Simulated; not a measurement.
**Tl_B in BP (F-43m), charge 0**

Aim: the structure, spin and electronic states of Tl_B in BP (F-43m) with charge 0. The model is a cell of 54 host atoms with 1 B taken out and 1 Tl put in.

Program: an electronic-structure code. Level of theory: plane-wave PAW DFT, r2SCAN; relaxation and single points of a defect supercell. Results are calculated unless marked as measured.

## (1) Set-up

The cell holds 54 atoms: 26 B, 27 P and 1 Tl. Its edges and angles: a = 9.623 Å, b = 9.623 Å, c = 9.623 Å, α = 60.0°, β = 60.0°, γ = 60.0°. It derives from BP (space group F-43m). Nearest the centre at fractional (0.667, 0.333, 0.667): Tl47 at 0.00 Å, P22 at 1.96 Å, P40 at 1.96 Å, P24 at 1.96 Å, P28 at 1.96 Å, B41 at 3.21 Å, B35 at 3.21 Å, B29 at 3.21 Å.

Screening for the image-charge correction: ε∞ = 9.31, ε0 = 9.42, computed on the host (DFPT, PBEsol, on the r2SCAN cell), and a cell off the functional's own equilibrium shifts the ionic part.

The cell's shortest repeat is 9.6 Å.

Spin is on, and the cell's moment is fixed at 2 μB.

## (2) Relaxation, r2SCAN

Random displacements of about 0.05 Å break the site symmetry at the start, so that the relaxation can reach a distorted minimum if there is one. Forces are taken on a 2×2×2 shifted mesh. The moment is locked at 2 μB to get this spin state; other moments, where tried, are runs of their own.

File q0_M2.relax/input.yaml:

```yaml
crystal:
  lattice:
    - [0.0, 6.80455623, 6.80455623]
    - [6.80455623, 0.0, 6.80455623]
    - [6.80455623, 6.80455623, 0.0]
  atoms:
    - { symbol: B, position: [0.0, 0.0, 0.0] }
    - { symbol: P, position: [0.25, 0.25, 0.25] }
    - { symbol: B, position: [0.0, 0.0, 0.33333333] }
    - { symbol: P, position: [0.25, 0.25, 0.58333333] }
    - { symbol: B, position: [0.0, 0.0, 0.66666667] }
    - { symbol: P, position: [0.25, 0.25, 0.91666667] }
    - { symbol: B, position: [0.0, 0.33333333, 0.0] }
    - { symbol: P, position: [0.25, 0.58333333, 0.25] }
    - { symbol: B, position: [0.0, 0.33333333, 0.33333333] }
    - { symbol: P, position: [0.25, 0.58333333, 0.58333333] }
    - { symbol: B, position: [0.0, 0.33333333, 0.66666667] }
    - { symbol: P, position: [0.25, 0.58333333, 0.91666667] }
    - { symbol: B, position: [0.0, 0.66666667, 0.0] }
    - { symbol: P, position: [0.25, 0.91666667, 0.25] }
    - { symbol: B, position: [0.0, 0.66666667, 0.33333333] }
    - { symbol: P, position: [0.25, 0.91666667, 0.58333333] }
    - { symbol: B, position: [0.0, 0.66666667, 0.66666667] }
    - { symbol: P, position: [0.25, 0.91666667, 0.91666667] }
    - { symbol: B, position: [0.33333333, 0.0, 0.0] }
    - { symbol: P, position: [0.58333333, 0.25, 0.25] }
    - { symbol: B, position: [0.33333333, 0.0, 0.33333333] }
    - { symbol: P, position: [0.58333333, 0.25, 0.58333333] }
    - { symbol: B, position: [0.33333333, 0.0, 0.66666667] }
    - { symbol: P, position: [0.58333333, 0.25, 0.91666667] }
    - { symbol: B, position: [0.33333333, 0.33333333, 0.0] }
    - { symbol: P, position: [0.58333333, 0.58333333, 0.25] }
    - { symbol: B, position: [0.33333333, 0.33333333, 0.33333333] }
    - { symbol: P, position: [0.58333333, 0.58333333, 0.58333333] }
    - { symbol: B, position: [0.33333333, 0.33333333, 0.66666667] }
    - { symbol: P, position: [0.58333333, 0.58333333, 0.91666667] }
    - { symbol: B, position: [0.33333333, 0.66666667, 0.0] }
    - { symbol: P, position: [0.58333333, 0.91666667, 0.25] }
    - { symbol: B, position: [0.33333333, 0.66666667, 0.33333333] }
    - { symbol: P, position: [0.58333333, 0.91666667, 0.58333333] }
    - { symbol: B, position: [0.33333333, 0.66666667, 0.66666667] }
    - { symbol: P, position: [0.58333333, 0.91666667, 0.91666667] }
    - { symbol: B, position: [0.66666667, 0.0, 0.0] }
    - { symbol: P, position: [0.91666667, 0.25, 0.25] }
    - { symbol: B, position: [0.66666667, 0.0, 0.33333333] }
    - { symbol: P, position: [0.91666667, 0.25, 0.58333333] }
    - { symbol: B, position: [0.66666667, 0.0, 0.66666667] }
    - { symbol: P, position: [0.91666667, 0.25, 0.91666667] }
    - { symbol: B, position: [0.66666667, 0.33333333, 0.0] }
    - { symbol: P, position: [0.91666667, 0.58333333, 0.25] }
    - { symbol: B, position: [0.66666667, 0.33333333, 0.33333333] }
    - { symbol: P, position: [0.91666667, 0.58333333, 0.58333333] }
    - { symbol: Tl, position: [0.66666667, 0.33333333, 0.66666667] }
    - { symbol: P, position: [0.91666667, 0.58333333, 0.91666667] }
    - { symbol: B, position: [0.66666667, 0.66666667, 0.0] }
    - { symbol: P, position: [0.91666667, 0.91666667, 0.25] }
    - { symbol: B, position: [0.66666667, 0.66666667, 0.33333333] }
    - { symbol: P, position: [0.91666667, 0.91666667, 0.58333333] }
    - { symbol: B, position: [0.66666667, 0.66666667, 0.66666667] }
    - { symbol: P, position: [0.91666667, 0.91666667, 0.91666667] }
  host:
    repeats: [3, 3, 3]
    atoms:
      - { symbol: B, position: [0.0, 0.0, 0.0] }
      - { symbol: P, position: [0.75, 0.75, 0.75] }
basis:
  ecutwfc: 500
  xc_grid: 2
hamiltonian:
  xc: r2scan
  pseudopotentials: { kind: paw, paw: { folder: soft_1 } }
kpoints:
  mp_grid: { grid: [2, 2, 2], shift: [0.5, 0.5, 0.5] }
magnetization:
  spin_polarized: true
  initial_magnetization: 2
  spin_locking: { lock_magnetization: hard }
scf:
  occupations: { method: fixed }
  max_iter: 100
output:
  forces: true
  charged_corrections:
    epsilon: 9.31
    static_epsilon: 9.42
    defect_position: [0.666667, 0.333333, 0.666667]
relax:
  f_tol: 0.02
  max_steps: 80
  random_displacement: { amplitude: 0.05, seed: 8994 }
checkpoint:
  write: "../q0_M2.relax.run"
  compress: false
  write_wavefunctions: true
  write_every: 100000
```

Started as:

```
dft run input.yaml --threads 4 --pin off --max-ram 7536MiB --backend cpu --events-out ev --progress --plain --runs-dir out
```

Numbers of over 12 decimals in the logs are rounded to 6 here.

Log:

```text
[... repeated set-up lines and file paths are left out, and long positions are rounded to six places ...]
Warning: This run holds its total moment fixed (magnetization.spin_locking.lock_magnetization: hard) and mixes its density by anderson or broyden (scf.mixing.algorithm, typed or taken by auto). [...]
Engine: dft, aarch64-unknown-linux-gnu
Pseudopotentials: kind: paw
Pseudopotential: B, paw, valence charge 3, recommended cutoff 500 eV (meta_gga), soft_1/B.paw
Pseudopotential: P, paw, valence charge 5, recommended cutoff 500 eV (meta_gga), soft_1/P.paw
Pseudopotential: Tl, paw, valence charge 13, recommended cutoff 500 eV (meta_gga), soft_1/Tl.paw
Functional definition: r2SCAN
  parameter k0 = 0.174
  parameter k1 = 0.065
  parameter a1 = 4.9479
  exchange = r2scan_x(k0 = k0, k1 = k1, a1 = a1)
  correlation = r2scan_c
Crystal: 54 atoms, lattice volume = 630.129 Å³
Basis set: ecut = 500 eV, 16049 PW (Γ), exchange–correlation on 144×144×144 points (8 copies of the dense FFT grid, shifted against one another)
Bands: 168, of which v1, the nominal top of the filled ones, is band 113 counted from 1 (112 counted from 0)
Symmetry: 1 space group operations
k-points: 4 of 8 (time reversal used)
Non-local potential: B, projectors of the file, l = 0: 2, l = 1: 2, l = 2: 1
Non-local potential: P, projectors of the file, l = 0: 2, l = 1: 2, l = 2: 1
Non-local potential: Tl, projectors of the file, l = 0: 2, l = 1: 2, l = 2: 2, l = 3: 1
PAW form: soft (Blöchl's): semilocal exchange-correlation on the pseudo side does not see the compensation charge
PAW frozen core: B, regenerated for the run's functional (the file was generated under x = pbe(κ = 0.804, μ = 0.219515), c = pbe(β = 0.066725))
PAW frozen core: P, regenerated for the run's functional (the file was generated under x = pbe(κ = 0.804, μ = 0.219515), c = pbe(β = 0.066725))
PAW frozen core: Tl, regenerated for the run's functional (the file was generated under x = pbe(κ = 0.804, μ = 0.219515), c = pbe(β = 0.066725))
PAW one-centre angular grid: B, 302 points (default); XC on 223 of its mesh's 2233 points in the sphere
PAW one-centre angular grid: P, 302 points (default); XC on 160 Gauss nodes
PAW one-centre angular grid: Tl, 590 points (default); XC on 160 Gauss nodes
Initial density: superposition of atomic densities (chi_scale 0.1, normalization cell, long waves kept (reshape's long-wave potential 0.14 eV rms))
Starting moments: Σ|m| = 2 μB on 54 of 54 sites
Initial wavefunctions: pseudopotential atomic-orbital guess
Functional: x = r2scan, c = r2scan; τ floored in thin density (d = 2e-4 eV/Å³)
SCF iter   1: F=—  HF=-36044.369396 eV  |F-HF|=—  |Δ(HF+E_count)|=         —  Δρ=4.18e-2 (↑4.18e-2 ↓4.14e-2)  dr2=4.75e1  dr2_τ=1.39e0  dr2_m=4.49e-3  M=2.000 μB ∫|m|=2.000 μB  β_m=1.20  ethr=3.10e-3  ⟨swp⟩=7.0  Hψ=5314  notcnv=0  defer=388
preconditioner: auto → Resta (q_TF=auto, 2.300 Å⁻¹)  ε∞=4.3  [insulator: Δε(μ)=0.034 eV  Ē_g=12.183 eV  n_scr=136 (ndim 8)  ℏωp=22.2 eV  f_vac=0.000  ε∞_Penn≈4.3]
spin=Collinear: Resta preconditioning applied to the charge; magnetization (m = ρ↑ − ρ↓) channel mixes plain (no charge-response kernel on spin).
SCF iter   2: F=—  HF=-36038.276245 eV  |F-HF|=—  |Δ(HF+E_count)|=    6.09e0  Δρ=2.90e-2 (↑2.90e-2 ↓2.89e-2)  dr2=2.15e1  dr2_τ=4.65e-2  dr2_m=1.51e-4  M=2.000 μB ∫|m|=2.001 μB  β_m=1.20  ethr=3.10e-3  ⟨swp⟩=2.4  Hψ=2068  notcnv=0  defer=415  κ⁻¹=1.0e0(r=1)
SCF iter   3: F=—  HF=-36035.168105 eV  |F-HF|=—  |Δ(HF+E_count)|=    3.11e0  Δρ=1.03e-2 (↑1.01e-2 ↓1.03e-2)  dr2=2.38e0  dr2_τ=9.56e-3  dr2_m=2.44e-4  M=2.000 μB ∫|m|=2.005 μB  β_m=1.20  ethr=3.10e-3  ⟨swp⟩=3.0  Hψ=1882  notcnv=0  defer=419  κ⁻¹=6.3e-2(r=2)
SCF iter   4: F=—  HF=-36035.079433 eV  |F-HF|=—  |Δ(HF+E_count)|=   8.87e-2  Δρ=5.09e-3 (↑5.09e-3 ↓5.05e-3)  dr2=6.74e-1  dr2_τ=1.98e-3  dr2_m=6.19e-5  M=2.000 μB ∫|m|=2.003 μB  β_m=1.20  ethr=1.05e-3  ⟨swp⟩=3.1  Hψ=1743  notcnv=0  defer=419  κ⁻¹=7.2e-3(r=3)
SCF iter   5: F=—  HF=-36035.055289 eV  |F-HF|=—  |Δ(HF+E_count)|=   2.41e-2  Δρ=1.03e-3 (↑9.35e-4 ↓1.03e-3)  dr2=1.81e-2  dr2_τ=4.48e-4  dr2_m=2.34e-4  M=2.000 μB ∫|m|=2.002 μB  β_m=1.20  ethr=2.98e-4  ⟨swp⟩=4.0  Hψ=2126  notcnv=0  defer=423  κ⁻¹=8.4e-5(r=4)
SCF iter   6: F=—  HF=-36035.058846 eV  |F-HF|=—  |Δ(HF+E_count)|=   3.56e-3  Δρ=6.57e-4 (↑6.57e-4 ↓5.97e-4)  dr2=5.70e-3  dr2_τ=1.06e-4  dr2_m=2.70e-5  M=2.000 μB ∫|m|=2.003 μB  β_m=1.20  ethr=8.02e-6  ⟨swp⟩=4.0  Hψ=2343  notcnv=0  defer=424  κ⁻¹=6.5e-5(r=5)
SCF iter   7: F=—  HF=-36035.061196 eV  |F-HF|=—  |Δ(HF+E_count)|=   2.35e-3  Δρ=2.55e-4 (↑2.55e-4 ↓2.38e-4)  dr2=8.01e-4  dr2_τ=1.68e-5  dr2_m=2.38e-5  M=2.000 μB ∫|m|=2.003 μB  β_m=1.20  ethr=2.52e-6  ⟨swp⟩=2.6  Hψ=2082  notcnv=0  defer=424  κ⁻¹=1.4e-5(r=6)
SCF iter   8: F=—  HF=-36035.061657 eV  |F-HF|=—  |Δ(HF+E_count)|=   4.62e-4  Δρ=1.07e-4 (↑1.03e-4 ↓1.07e-4)  dr2=1.58e-4  dr2_τ=1.84e-6  dr2_m=1.20e-6  M=2.000 μB ∫|m|=2.003 μB  β_m=1.20  ethr=3.54e-7  ⟨swp⟩=2.0  Hψ=1711  notcnv=0  defer=424  κ⁻¹=5.6e-6(r=7)
SCF iter   9: F=—  HF=-36035.061764 eV  |F-HF|=—  |Δ(HF+E_count)|=   1.07e-4  Δρ=2.39e-5 (↑2.39e-5 ↓2.25e-5)  dr2=6.66e-6  dr2_τ=2.57e-7  dr2_m=7.80e-7  M=2.000 μB ∫|m|=2.002 μB  β_m=1.20  ethr=6.99e-8  ⟨swp⟩=2.2  Hψ=1830  notcnv=0  defer=424  κ⁻¹=5.2e-7(r=8)
SCF iter  10: F=—  HF=-36035.061765 eV  |F-HF|=—  |Δ(HF+E_count)|=   1.39e-6  Δρ=1.19e-5 (↑1.16e-5 ↓1.19e-5)  dr2=1.98e-6  dr2_τ=1.10e-7  dr2_m=7.86e-8  M=2.000 μB ∫|m|=2.003 μB  β_m=1.20  ethr=2.95e-9  ⟨swp⟩=5.0  Hψ=3841  notcnv=0  κ⁻¹=9.9e-8(r=8)
SCF iter  11: F=-36035.061764 eV  HF=-36035.061764 eV  |F-HF|=2.29e-7  |Δ(HF+E_count)|=   1.57e-6  Δρ=4.97e-6 (↑4.97e-6 ↓4.53e-6)  dr2=3.32e-7  dr2_τ=2.15e-8  dr2_m=1.23e-8  M=2.000 μB ∫|m|=2.003 μB  ethr=8.74e-10  ⟨swp⟩=4.0  Hψ=3295  notcnv=0
SCF 1 converged in 11 iterations: F = -36035.061764 eV  dr2 = 3.32e-7
  greatest PAW one-centre occupation: 0.954 electrons in one spin orbital (limit 2), on the Tl atom at site 46 (counted from 0), in its partial waves of l = 2
relax step   1: F+E_penalty+E_count = -36035.06176368 eV  Δ(F+E_penalty+E_count) = +0.000e0 eV  max|allowed force component| = 1.142e1 eV/Å  Δτ_max = 0.0000 Å  (11 SCF iters, dr2 threshold 1.00e-5 eV, accepted)
[... the SCF cycles and remarks between the steps are left out from here to the last step ...]
relax step   2: F+E_penalty+E_count = -36043.50724670 eV  Δ(F+E_penalty+E_count) = -8.445e0 eV  max|allowed force component| = 3.979e0 eV/Å  Δτ_max = 0.1985 Å  (8 SCF iters, dr2 threshold 1.00e-4 eV, accepted)
[...]
relax step   7: F+E_penalty+E_count = -36046.38490358 eV  Δ(F+E_penalty+E_count) = -8.016e-6 eV  max|allowed force component| = 3.953e-3 eV/Å  Δτ_max = 0.0003 Å  (7 SCF iters, accepted)
relax step   8: F+E_penalty+E_count = -36046.38490519 eV  Δ(F+E_penalty+E_count) = -1.607e-6 eV  max|allowed force component| = 1.900e-3 eV/Å  Δτ_max = 0.0003 Å  (5 SCF iters, accepted)
relax step   9: F+E_penalty+E_count = -36046.38490778 eV  Δ(F+E_penalty+E_count) = -2.593e-6 eV  max|allowed force component| = 2.769e-3 eV/Å  Δτ_max = 0.0006 Å  (7 SCF iters, accepted)
SCF iter   1: F=—  HF=-36046.385110 eV  |F-HF|=—  |Δ(HF+E_count)|=         —  Δρ=4.42e-5 (↑1.31e-5 ↓4.42e-5)  dr2=3.48e-5  dr2_τ=3.84e-6  dr2_m=2.18e-6  M=2.000 μB ∫|m|=2.017 μB  β_m=1.20  ethr=1.09e-7  ⟨swp⟩=4.0  Hψ=2660  notcnv=0  defer=424
SCF iter   2: F=—  HF=-36046.384915 eV  |F-HF|=—  |Δ(HF+E_count)|=   1.95e-4  Δρ=3.21e-5 (↑1.73e-5 ↓3.21e-5)  dr2=2.75e-5  dr2_τ=2.80e-8  dr2_m=3.89e-7  M=2.000 μB ∫|m|=2.017 μB  β_m=1.20  ethr=1.54e-8  ⟨swp⟩=2.0  Hψ=2232  notcnv=0  defer=424  κ⁻¹=1.0e0(r=1)
SCF iter   3: F=—  HF=-36046.384911 eV  |F-HF|=—  |Δ(HF+E_count)|=   3.77e-6  Δρ=1.55e-5 (↑1.55e-5 ↓1.13e-5)  dr2=5.33e-6  dr2_τ=1.78e-8  dr2_m=3.61e-8  M=2.000 μB ∫|m|=2.017 μB  β_m=1.20  ethr=1.22e-8  ⟨swp⟩=2.5  Hψ=1841  notcnv=0  defer=424  κ⁻¹=4.0e-1(r=2)
SCF iter   4: F=—  HF=-36046.384911 eV  |F-HF|=—  |Δ(HF+E_count)|=   4.01e-7  Δρ=6.77e-6 (↑6.77e-6 ↓5.18e-6)  dr2=9.79e-7  dr2_τ=7.10e-9  dr2_m=9.34e-8  M=2.000 μB ∫|m|=2.017 μB  β_m=1.20  ethr=2.36e-9  ⟨swp⟩=2.5  Hψ=1672  notcnv=0  defer=424  κ⁻¹=1.7e-2(r=3)
SCF iter   5: F=—  HF=-36046.384911 eV  |F-HF|=—  |Δ(HF+E_count)|=   2.62e-7  Δρ=4.51e-6 (↑2.70e-6 ↓4.51e-6)  dr2=2.19e-7  dr2_τ=9.49e-10  dr2_m=1.05e-8  M=2.000 μB ∫|m|=2.017 μB  β_m=1.20  ethr=4.33e-10  ⟨swp⟩=3.1  Hψ=2118  notcnv=0  defer=424  κ⁻¹=2.0e-3(r=4)
SCF iter   6: F=—  HF=-36046.384911 eV  |F-HF|=—  |Δ(HF+E_count)|=   3.97e-8  Δρ=1.06e-6 (↑6.68e-7 ↓1.06e-6)  dr2=1.51e-8  dr2_τ=8.11e-11  dr2_m=7.42e-10  M=2.000 μB ∫|m|=2.017 μB  β_m=1.20  ethr=4.42e-11  ⟨swp⟩=5.0  Hψ=3824  notcnv=0  κ⁻¹=2.4e-4(r=5)
SCF iter   7: F=-36046.384911 eV  HF=-36046.384911 eV  |F-HF|=5.53e-10  |Δ(HF+E_count)|=   5.80e-9  Δρ=4.14e-7 (↑3.95e-7 ↓4.14e-7)  dr2=3.46e-9  dr2_τ=1.45e-11  dr2_m=2.60e-11  M=2.000 μB ∫|m|=2.017 μB  ethr=6.68e-12  ⟨swp⟩=3.8  Hψ=3196  notcnv=0
SCF 10 converged in 7 iterations: F = -36046.384911 eV  dr2 = 3.46e-9
relax step  10: F+E_penalty+E_count = -36046.38491105 eV  Δ(F+E_penalty+E_count) = -3.261e-6 eV  max|allowed force component| = 2.828e-3 eV/Å  Δτ_max = 0.0008 Å  (7 SCF iters, accepted)
NSCF: frozen V_eff on 4 k-points
the band table was solved once a step of the walk had ended and its energy, with any forces and stress, was formed, with the checks that follow a solve (8236 applications of the Hamiltonian). They found nothing against the state; [...]
iter 1 solved again at ethr=1.53e-12 eV; its pass at ethr=3.10e-3 eV (dr2=3.46e-9 eV) is discarded
SCF iter   1: F=—  HF=-36046.384911 eV  |F-HF|=—  |Δ(HF+E_count)|=         —  Δρ=4.14e-7 (↑3.95e-7 ↓4.14e-7)  dr2=3.46e-9  dr2_τ=1.46e-11  dr2_m=2.68e-11  M=2.000 μB ∫|m|=2.017 μB  β_m=1.20  ethr=1.53e-12  ⟨swp⟩=2.4  Hψ=4661  notcnv=0
SCF iter   2: F=-36046.384911 eV  HF=-36046.384911 eV  |F-HF|=4.29e-10  |Δ(HF+E_count)|=  5.09e-10  Δρ=3.20e-7 (↑3.00e-7 ↓3.20e-7)  dr2=2.05e-9  dr2_τ=7.57e-12  dr2_m=7.11e-12  M=2.000 μB ∫|m|=2.017 μB  ethr=1.53e-12  ⟨swp⟩=2.0  Hψ=1928  notcnv=0
SCF 11 converged in 2 iterations: F = -36046.384911 eV  dr2 = 2.05e-9
NSCF: frozen V_eff on 4 k-points
the band table was solved once a step of the walk had ended and its energy, with any forces and stress, was formed, with the checks that follow a solve (4944 applications of the Hamiltonian). They found nothing against the state; [...]
SCF converged after 2 iterations
Stability not checked: this state was not tested for a lower state beside it, because the mixer in use, unlike msr1, does not test its closes by its own steps (another_mixer; see scf.mixing.algorithm and scf.lower_state_search)
Magnetization: 2.0000 μB (114.0000 up, 112.0000 down)
Absolute magnetization: 2.0189 μB (∫|ρ↑−ρ↓|, with the PAW one-centre terms)
Spin contamination: 0.0027 ħ² per cell (⟨S²⟩ above its minimum at these occupations)
Per-site moments (μB) at R_I (Å): [(0.0071735, 0.808159), (0.022250, 0.793729), (0.00744866, 0.808498), [... 51 left out ...]
Free energy (F): -36046.384911 eV
Harris-Foulkes:  -36046.384911 eV  (|F-HF|=4.29e-10)
Internal energy: -36046.384911 eV  (E = F + TS)
E sigma→0 (E₀):  -36046.384911 eV
Fermi energy:    10.670080 (↑ 11.253056, ↓ 10.087104) eV
--- Per-component energies (eV) ---
  E_band       = 582.216386
  E_kinetic    = 3511.013312
  E_local      = -2619.803387  (includes V_loc(G=0)·N_el)
  E_nonlocal   = 1360.822445
  E_hartree    = 881.982951
  E_xc         = -2893.469918
  E_vxc        = -3051.916251  (∫ρ·V_xc dr)
  E_paw        = -27567.699303  (= ΣΔE_a)
  E_vpaw       = -523.828174  (= ΣTr[D̂ρ^β])
  E_aug_tail   = -0.000009  (compensation charges beyond the density's cutoff)
  E_vtau       = 141.962548  (kinetic-family band-sum trace: ∫τ·v_τ [+ j·A + Jᵃ·Aᵃ] dr)
  E_ewald      = -8717.338317
  E_core_change = -1.892685  (= ΣΔE_core)
  E_smearing   = -0.000000  (= −TS)
  E_closure    = -0.000000  (closes the sum)
  Σ components = -36046.384911   (vs F -36046.384911, Δ=0.00e0)
--- Forces (eV/Å), atoms counted from 1 ---
  atom   1  B     -0.00027348    -0.00008269     0.00043288
  atom   2  P      0.00060291     0.00066195    -0.00058325
  [... 19 atoms left out ...]
  atom  22  P     -0.00128940    -0.00004233    -0.00213995
  [... 1 atom left out ...]
  atom  24  P      0.00038658     0.00115993    -0.00233104
  atom  25  B     -0.00064275     0.00005515     0.00077191
  [... 2 atoms left out ...]
  atom  28  P     -0.00020165     0.00125226    -0.00187786
  atom  29  B      0.00074748    -0.00021958     0.00038053
  [... 5 atoms left out ...]
  atom  35  B      0.00000410    -0.00035646     0.00210860
  [... 4 atoms left out ...]
  atom  40  P     -0.00056874     0.00109082    -0.00040822
  atom  41  B      0.00044156     0.00082218     0.00053590
  [... 3 atoms left out ...]
  atom  45  B     -0.00033387    -0.00065480     0.00159865
  [... 1 atom left out ...]
  atom  47  Tl     0.00240941    -0.00208977     0.00153750
  [... 7 atoms left out ...]
  max |Σ_I F_I| component: 5.00e-3 eV/Å
--- Band table (eV; the first three rows and the last of 8) ---
  k-point 0 ↑: bands = ["-6.6568", "-5.6447", "-5.1571", "-5.1371", [... 160 left out ...] "16.2019", "16.2025", "16.2162", "17.0645"]
  k-point 1 ↑: bands = ["-6.3252", "-5.9698", "-5.6141", "-5.3816", [... 160 left out ...] "16.1359", "16.1938", "16.2252", "16.2572"]
  [... further k-points left out ...]
--- Relaxed structure (10 steps of the walk, 10 accepted, 0 SCFs on fresh bases) ---
  F+E_penalty+E_count = -36046.38491105 eV   max|allowed force component| = 2.828e-3 eV/Å
  atoms:
    - { symbol: B, position: [-0.000476, 0.000387, 0.000228] }
    - { symbol: P, position: [0.248481, 0.251801, 0.249071] }
    [... 19 atoms left out ...]
    - { symbol: P, position: [0.566790, 0.235399, 0.567395] }
    [... 1 atom left out ...]
    - { symbol: P, position: [0.566485, 0.235488, 0.965169] }
    - { symbol: B, position: [0.326586, 0.334804, 0.004206] }
    [... 2 atoms left out ...]
    - { symbol: P, position: [0.566669, 0.633165, 0.567199] }
    - { symbol: B, position: [0.326481, 0.334161, 0.666755] }
    [... 5 atoms left out ...]
    - { symbol: B, position: [0.327136, 0.670452, 0.667736] }
    [... 4 atoms left out ...]
    - { symbol: P, position: [0.964608, 0.235502, 0.567027] }
    - { symbol: B, position: [0.666057, -0.005430, 0.666772] }
    [... 3 atoms left out ...]
    - { symbol: B, position: [0.666036, 0.334160, 0.327204] }
    [... 1 atom left out ...]
    - { symbol: Tl, position: [0.665798, 0.332306, 0.666778] }
    [... 7 atoms left out ...]
```

Run time: 19 min. Hardware: 4 threads of Arm Neoverse N1, shared host; peak memory 3.7 GiB; 73 min of CPU time.

The steps of the relaxation:

| step | energy less that of the first step (eV) | largest force component (eV/Å) |
| --- | --- | --- |
| 1 | 0.0000 | 11.4178 |
| 2 | -8.4455 | 3.9790 |
| 3 | -11.2736 | 0.3419 |
| 4 | -11.3206 | 0.1046 |
| 5 | -11.3230 | 0.0218 |
| 6 | -11.3231 | 0.0081 |
| 7 | -11.3231 | 0.0040 |
| 8 | -11.3231 | 0.0019 |
| 9 | -11.3231 | 0.0028 |
| 10 | -11.3231 | 0.0028 |

The atoms that moved most (Å, from the sites as typed, ahead of the random displacement, the mean shift of all atoms taken out):

| atom | dx | dy | dz | length |
| --- | --- | --- | --- | --- |
| P28 | 0.226 | -0.216 | 0.227 | 0.386 |
| P40 | -0.213 | 0.222 | 0.228 | 0.383 |
| P24 | 0.228 | 0.222 | -0.213 | 0.383 |
| P22 | -0.212 | -0.214 | -0.211 | 0.368 |
| B41 | -0.040 | 0.003 | -0.040 | 0.057 |
| B29 | 0.002 | -0.039 | -0.040 | 0.056 |
| B45 | -0.040 | -0.039 | 0.002 | 0.056 |
| B43 | 0.039 | 0.039 | 0.006 | 0.055 |

The largest force component ends at 0.0028 eV/Å, within the tolerance of 0.02 eV/Å. The energy fell by 11.32 eV, counted from the randomly displaced start.

Neighbours of Tl47 at the end:

| atom | distance (Å) |
| --- | --- |
| P22 | 2.320 |
| P24 | 2.345 |
| P40 | 2.348 |
| P28 | 2.364 |
| B5 | 3.244 |
| B37 | 3.245 |
| B41 | 3.249 |
| B25 | 3.256 |
| B35 | 3.256 |
| B29 | 3.256 |
| B9 | 3.258 |
| B45 | 3.258 |
| B51 | 3.259 |
| B43 | 3.268 |
| B11 | 3.269 |
| B53 | 3.273 |

[end of part 1 of 2]

[Logs are printed without paths, hosts, clocks, repeated set-up lines and the standing remarks that a program may print on its own settings, such as how far it seeks lower states.]

[Hosts, paths, dates, database ids (printed as entryN), source tags and the programs' standing remarks are cut or masked in the printed files.]

[A defect's name tells the site on which it was built; relaxed atoms can leave that site.]

[For some hosts the program warned that the k-mesh of the response run may be too coarse for force constants and the static dielectric constant; such warnings are not shown here.]
